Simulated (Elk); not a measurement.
**CsBr: what the settings do to the optical spectrum**

How far do the settings move the optical read-outs of CsBr? The cell comes from an older database entry, whose edges can differ from later determinations, mostly by under a per cent.

Method: DFT, PBE, all-electron APW+lo, Dirac cores, scalar-relativistic bands, independent-particle optical response without local fields, in Elk 11.2.3 (patched build).

The database entry behind the starting cell differs from later determinations by our own check (0.1 to 0.3 % short, probably kX units), so it need not match the best structure at ambient conditions.

## 1. The starting structure

Symmetry: Pm-3m, No. 221, cubic system. Conventional cell: a = 4.286 Å, b = 4.286 Å, c = 4.286 Å, α = 90.00°, β = 90.00°, γ = 90.00°. Cs has 8 Br at 3.71 Å nearest. Nearest to Br lie 8 Cs at 3.71 Å. Farther neighbours and most contacts between anions are not listed.

As a file:

```cif
data_structure
_symmetry_space_group_name_H-M 'Pm-3m'
_symmetry_Int_Tables_number 221
_cell_length_a 4.2860
_cell_length_b 4.2860
_cell_length_c 4.2860
_cell_angle_alpha 90.000
_cell_angle_beta 90.000
_cell_angle_gamma 90.000
_cell_volume 78.73
loop_
_atom_site_label
_atom_site_type_symbol
_atom_site_symmetry_multiplicity
_atom_site_Wyckoff_symbol
_atom_site_fract_x
_atom_site_fract_y
_atom_site_fract_z
_atom_site_occupancy
Cs1 Cs 1 a 0.00000 0.00000 0.00000 1
Br1 Br 1 b 0.50000 0.50000 0.50000 1
```

## 2. Ground state

The self-consistent density comes first; it also tells whether there is a gap, which decides the occupations and the need for a Drude term.

This step: DFT, PBE, all-electron APW+lo, Dirac cores, scalar-relativistic bands, ground state (Elk 11.2.3 (patched build)).

The input, elk.in:

```
tasks
  0
  120

xctype
  20

nempty
  14

lorbcnd
  .true.

rgkmax
  7.0

swidth
  0.0018375

maxscl
  100

epsengy
  1e-05

sppath
  './'

avec
  8.099366170146 0.000000000000 0.000000000000
  0.000000000000 8.099366170146 0.000000000000
  0.000000000000 0.000000000000 8.099366170146

atoms
  2
  'Cs.in'
  1
  0.000000000000 0.000000000000 0.000000000000   0.000 0.000 0.000
  'Br.in'
  1
  0.500000000000 0.500000000000 0.500000000000   0.000 0.000 0.000

ngridk
  8 8 8
```

On the command line:

```bash
OMP_NUM_THREADS=4 elk
```

Numbers of over 12 decimals in the logs are rounded to 6 here.

Output:

```text
┌─────────────────────────┐
│ Elk code version 11.2.3 │
└─────────────────────────┘

All units are atomic (Hartree, Bohr, etc.)

┌─────────────────────────────────────────────────┐
│ Ground-state run starting from atomic densities │
└─────────────────────────────────────────────────┘

Lattice vectors :
   8.099366170       0.000000000       0.000000000
   0.000000000       8.099366170       0.000000000
   0.000000000       0.000000000       8.099366170

Reciprocal lattice vectors :
  0.7757625937       0.000000000       0.000000000
[...]
Charges :
 core                        :    54.00000000
 valence                     :    36.00000000
 interstitial                :    3.466248491
 muffin-tins (core leakage)
  species : 1 (Cs)
   atom 1                    :    53.02494101     (  0.1204182476E-04)
  species : 2 (Br)
   atom 1                    :    33.50881050     (  0.2293625647E-04)
 total in muffin-tins        :    86.53375151
 total calculated charge     :    89.99996756
 total charge                :    90.00000000
 error                       :   0.3244484955E-04

┌──────────────────────────────┐
│ Self-consistent loop stopped │
└──────────────────────────────┘

Wrote STATE.OUT
[key lines of the parts left out:]
total energy                :     -10397.058560985
```

It took 11 s on 4 threads of Arm Neoverse V2, shared host; peak memory 0.12 GiB.

Numbers from this step:

```
total energy           : -10397 Ha
Fermi energy           : 2.606 eV
DOS at the Fermi level : 2.00e-9 states/eV/cell
gap on the k-mesh      : 4.558 eV
direct gap on the mesh : 4.558 eV
```

There is a gap, 4.56 eV on this mesh (points off the mesh can give less), so no carriers' term is needed.

## 3. Independent particles

With the density converged, the vertical transitions are summed over the zone.

This step: DFT, PBE, all-electron APW+lo, Dirac cores, scalar-relativistic bands, independent-particle optical response without local fields (Elk 11.2.3 (patched build)).

Edit elk.in of step 2 so:

```diff
@@ -1,4 +1,6 @@
 tasks
-  0
-  120
+  121
+
+optcomp
+  1 1
 
@@ -17,9 +19,7 @@
 swidth
-  0.0018375
+  0.0055124
 
-maxscl
-  100
-
-epsengy
-  1e-05
+wplot
+  400 100 0
+  0.0 0.80849
```

On the command line:

```bash
OMP_NUM_THREADS=4 elk
```

Output:

```text
┌─────────────────────────────────┐
│ Elk code version 11.2.3 started │
└─────────────────────────────────┘

Info(readinput): the functional depends on the density's gradient
 muffin-tin radial points multiplied by    2.00000
 (not where nrmtscf is given)

┌────────────────────┐
│ Current task : 121 │
└────────────────────┘

Info(dielectric):
 dielectric tensor written to EPSILON_ij.OUT
 optical conductivity written to SIGMA_ij.OUT
 for components
  i = 1, j = 1

┌──────────────────┐
│ Elk code stopped │
└──────────────────┘
```

It took 1.1 s on 4 threads; peak memory 0.04 GiB; 4.8 s of CPU time.

Numbers from this step:

| Quantity | Value |
| --- | --- |
| electronic dielectric constant ε∞, mean over x, y and z (by symmetry where fewer were run) | 3.35 |
| main peak of Im epsilon, first axis | 6.422 eV |

The Im ε, E ∥ x has structure finer than the step of the table below, so its rows give means over 0.5 eV, whole bins alone (the curve runs from 0 to 21.9 eV). Peaks (eV: height): 6.44: 5.13, 8.36: 4.47, 12.10: 4.34, 14.69: 3.37, 18.15: 1.24.

Values under the direct gap are tails of Lorentzian lines. The Im ε, E ∥ x by photon energy; means over each step:

```
photon energy (eV)  Im ε, E ∥ x
               0.5      0.00519
               1.0       0.0107
               1.5       0.0170
               2.0       0.0245
               2.5       0.0343
               3.0       0.0480
               3.5       0.0695
               4.0        0.112
               4.5        0.262
               5.0        0.750
               5.5         1.57
               6.0         3.27
               6.5         5.01
               7.0         3.75
               7.5         3.48
               8.0         3.76
               8.5         4.16
               9.0         2.52
               9.5         1.57
              10.0         1.30
              10.5         1.04
              11.0         1.37
              11.5         2.09
              12.0         3.89
              12.5         3.91
              13.0         3.42
              13.5         3.21
              14.0         2.77
              14.5         3.05
              15.0         2.87
              15.5         2.02
              16.0         1.44
              16.5        0.874
              17.0        0.573
              17.5        0.794
              18.0         1.10
              18.5         1.02
              19.0        0.804
              19.5        0.521
              20.0        0.362
              20.5        0.340
              21.0        0.333
              21.5        0.353
```

## 4. RPA with local fields

The induced potential is part of this response.

This step: DFT, PBE, all-electron APW+lo, Dirac cores, scalar-relativistic bands, RPA, optical limit (Elk 11.2.3 (patched build)).

Edit elk.in of step 3 so:

```diff
@@ -1,3 +1,9 @@
 tasks
-  121
+  320
+
+fxctype
+  1
+
+gmaxrf
+  2.2
```

On the command line:

```bash
OMP_NUM_THREADS=4 elk
```

Output:

```text
┌─────────────────────────────────┐
│ Elk code version 11.2.3 started │
└─────────────────────────────────┘

Info(readinput): the functional depends on the density's gradient
 muffin-tin radial points multiplied by    2.00000
 (not where nrmtscf is given)

┌────────────────────┐
│ Current task : 320 │
└────────────────────┘

Info(tddftlr):
 Dielectric tensor written to EPSILON_TDDFT_ij.OUT
 Inverse written to EPSINV_TDDFT_ij.OUT
 Macroscopic part written to EPSM_TDDFT_ij.OUT
 for components
  i = 1, j = 1

 Faraday angle parameters Δδ and Δβ written to FARADAY.OUT
 MOKE Kerr angle written to KERR_TDDFT.OUT
 Magnetic linear dichroism (MLD) spectrum written to MLD.OUT

 Note that the q-vector is zero and therefore the head of the
 tensor is a 3 × 3 matrix and the wings are 3 × ngrf matrices

┌──────────────────┐
│ Elk code stopped │
└──────────────────┘
```

It took 6.5 min on 4 threads; peak memory 0.24 GiB; 25 min of CPU time.

This step gave:

- electronic dielectric constant ε∞, mean over x, y and z (by symmetry where fewer were run): 2.816
- main peak of Im epsilon, first axis: 6.748 eV

The runs together. The Im ε by photon energy; read off at these points:

```
photon energy (eV)  base run  RPA with local fields
              0.00         0                      -
              0.50   0.00517                0.00381
              1.00    0.0107                0.00786
              1.50    0.0169                 0.0124
              2.00    0.0244                 0.0180
              2.50    0.0341                 0.0251
              3.00    0.0477                 0.0350
              3.50    0.0688                 0.0505
              4.00     0.109                 0.0804
              4.50     0.270                  0.211
              5.00     0.790                  0.601
              5.50      1.43                  0.991
              6.00      3.29                   2.06
              6.44      5.12                   3.58
              6.50      5.03                   3.60
              6.77      4.78                   4.06
              7.00      3.43                   3.04
              7.50      3.48                   2.65
              8.00      3.60                   2.25
              8.36      4.47                   3.06
              8.50      4.30                   3.26
              8.64      3.84                   3.40
              9.00      2.41                   2.64
              9.50      1.48                   1.71
             10.00      1.22                   1.15
             10.50      1.01                  0.797
             11.00      1.50                  0.970
             11.50      1.94                  0.939
             12.00      4.15                   1.75
             12.10      4.34                   1.99
             12.50      4.18                   2.20
             13.00      3.61                   2.21
             13.50      3.29                   1.90
             13.59      3.42                   1.88
             14.00      2.75                   1.63
             14.50      2.95                   1.45
             14.69      3.37                   1.38
             15.00      2.89                   1.56
             15.50      2.03                   1.41
             16.00      1.42                   1.41
             16.50     0.878                   2.16
             17.00     0.550                  0.938
             17.50     0.799                  0.670
             18.00      1.12                  0.728
             18.50      1.01                   1.16
             19.00     0.820                  0.915
             19.50     0.470                   1.28
             20.00     0.350                  0.866
             20.50     0.345                  0.680
             21.00     0.330                  0.549
             21.50     0.345                  0.536
```

ε∞ goes from 3.35 to 2.82 and the main peak goes from 6.42 to 6.75 eV, at 33 times the base run's time with the bands' step included (this step alone took 6.5 min, against 1.1 s).

## 5. ALDA kernel

ALDA on top of RPA lets exchange and correlation respond too.

This step: DFT, PBE, all-electron APW+lo, Dirac cores, scalar-relativistic bands, linear-response TDDFT with the ALDA kernel, optical limit (Elk 11.2.3 (patched build)).

Edit elk.in of step 4 so:

```diff
@@ -4,3 +4,3 @@
 fxctype
-  1
+  3
```

On the command line:

```bash
OMP_NUM_THREADS=4 elk
```

Output:

```text
┌─────────────────────────────────┐
│ Elk code version 11.2.3 started │
└─────────────────────────────────┘

Info(readinput): the functional depends on the density's gradient
 muffin-tin radial points multiplied by    2.00000
 (not where nrmtscf is given)

┌────────────────────┐
│ Current task : 320 │
└────────────────────┘

Info(tddftlr):
 Dielectric tensor written to EPSILON_TDDFT_ij.OUT
 Inverse written to EPSINV_TDDFT_ij.OUT
 Macroscopic part written to EPSM_TDDFT_ij.OUT
 for components
  i = 1, j = 1

 Faraday angle parameters Δδ and Δβ written to FARADAY.OUT
 MOKE Kerr angle written to KERR_TDDFT.OUT
 Magnetic linear dichroism (MLD) spectrum written to MLD.OUT

 Note that the q-vector is zero and therefore the head of the
 tensor is a 3 × 3 matrix and the wings are 3 × ngrf matrices

┌──────────────────┐
│ Elk code stopped │
└──────────────────┘
```

Elapsed: 6.4 min, on 4 threads; peak memory 0.25 GiB.

Numbers from this step:

| Item | Value |
| --- | --- |
| electronic dielectric constant ε∞, mean over x, y and z (by symmetry where fewer were run) | 3.013 |
| main peak of Im epsilon, first axis | 6.679 eV |

The Im ε has structure finer than the step of the table below, so its rows give means over 0.5 eV, whole bins alone (the curve runs from 0.0550 to 21.9 eV). Peaks (eV: height): RPA with local fields 6.77: 4.08, 8.64: 3.40, 13.15: 2.37, 16.50: 2.16, 19.47: 1.29; ALDA kernel 6.66: 4.80, 8.58: 3.42, 12.10: 2.84, 16.34: 2.26, 18.43: 1.26.

The runs together. Table of Im ε by photon energy; means over each step:

```
photon energy (eV)  RPA with local fields  ALDA kernel
               0.5                0.00382      0.00456
               1.0                0.00788      0.00942
               1.5                 0.0125       0.0150
               2.0                 0.0180       0.0217
               2.5                 0.0252       0.0305
               3.0                 0.0352       0.0431
               3.5                 0.0510       0.0632
               4.0                 0.0830        0.105
               4.5                  0.202        0.262
               5.0                  0.562        0.763
               5.5                   1.09         1.53
               6.0                   2.08         3.07
               6.5                   3.59         4.66
               7.0                   3.24         3.33
               7.5                   2.64         2.65
               8.0                   2.44         2.57
               8.5                   3.21         3.30
               9.0                   2.71         2.60
               9.5                   1.76         1.62
              10.0                   1.20         1.19
              10.5                  0.806        0.843
              11.0                  0.863        0.981
              11.5                  0.992         1.36
              12.0                   1.72         2.47
              12.5                   2.13         2.44
              13.0                   2.19         2.40
              13.5                   1.94         2.05
              14.0                   1.70         1.72
              14.5                   1.48         1.59
              15.0                   1.52         1.77
              15.5                   1.39         1.62
              16.0                   1.45         1.89
              16.5                   1.93         1.79
              17.0                   1.02        0.727
              17.5                  0.674        0.636
              18.0                  0.770        0.861
              18.5                   1.07         1.14
              19.0                  0.934         1.04
              19.5                   1.16        0.998
              20.0                  0.857        0.647
              20.5                  0.657        0.545
              21.0                  0.559        0.493
              21.5                  0.542        0.491
```

Against “RPA with local fields”: ε∞ goes from 2.82 to 3.01 and the main peak goes from 6.75 to 6.68 eV, at about the same cost with the bands' step included (this step alone took 6.4 min, against 6.5 min).

## 6. Cost and result

Times include the step that made the bands; memory is that of the last step alone.

Times are for 4 threads of Arm Neoverse V2, shared host. Results by setting:

```
no.                    run  electronic dielectric constant ε∞, mean over x, y and z (by symmetry where fewer were run)  main peak of Im epsilon, first axis (eV)     time  memory (GiB)
  1  independent particles                                                                                        3.35                                     6.422     12 s          0.04
  2  RPA with local fields                                                                                       2.816                                     6.748  6.7 min          0.24
  3            ALDA kernel                                                                                       3.013                                     6.679  6.6 min          0.25
```

## 7. What came out

```yaml
electronic_dielectric_constant_eps_infinity_mean_over_x_y_and_z_by_symmetry_where_fewer_were_run_independent_particles: 3.35
main_peak_of_im_epsilon_first_axis: 6.42 eV
```

**Reading.** ε∞ moves most in “RPA with local fields” (-16 %) and “ALDA kernel, local fields included” (-10 %). On the mesh the gap is 4.56 eV and the least direct gap 4.56 eV. Across the runs of step 6 the electronic dielectric constant ε∞, mean over x, y and z (by symmetry where fewer were run) runs from 2.82 (RPA with local fields) to 3.35 (independent particles), while the wall time spans a factor of 33. In the base spectrum excitons and phonon-assisted transitions are missing, and so are local fields; PBE gaps are as a rule too small, which pulls the onset down and ε∞ up. Spin-orbit coupling is left out although heavy atoms are present. The sum runs over mesh points, so small or evenly spaced maxima can still be ripples of the mesh.

[Machine, clock and banner lines and Python warnings are left out of the logs.]

[Logs are printed without paths, hosts, clocks, repeated set-up lines and the standing remarks that a program may print on its own settings, such as how far it seeks lower states.]

[Hosts, paths, dates, database ids (printed as entryN), source tags and the programs' standing remarks are cut or masked in the printed files.]
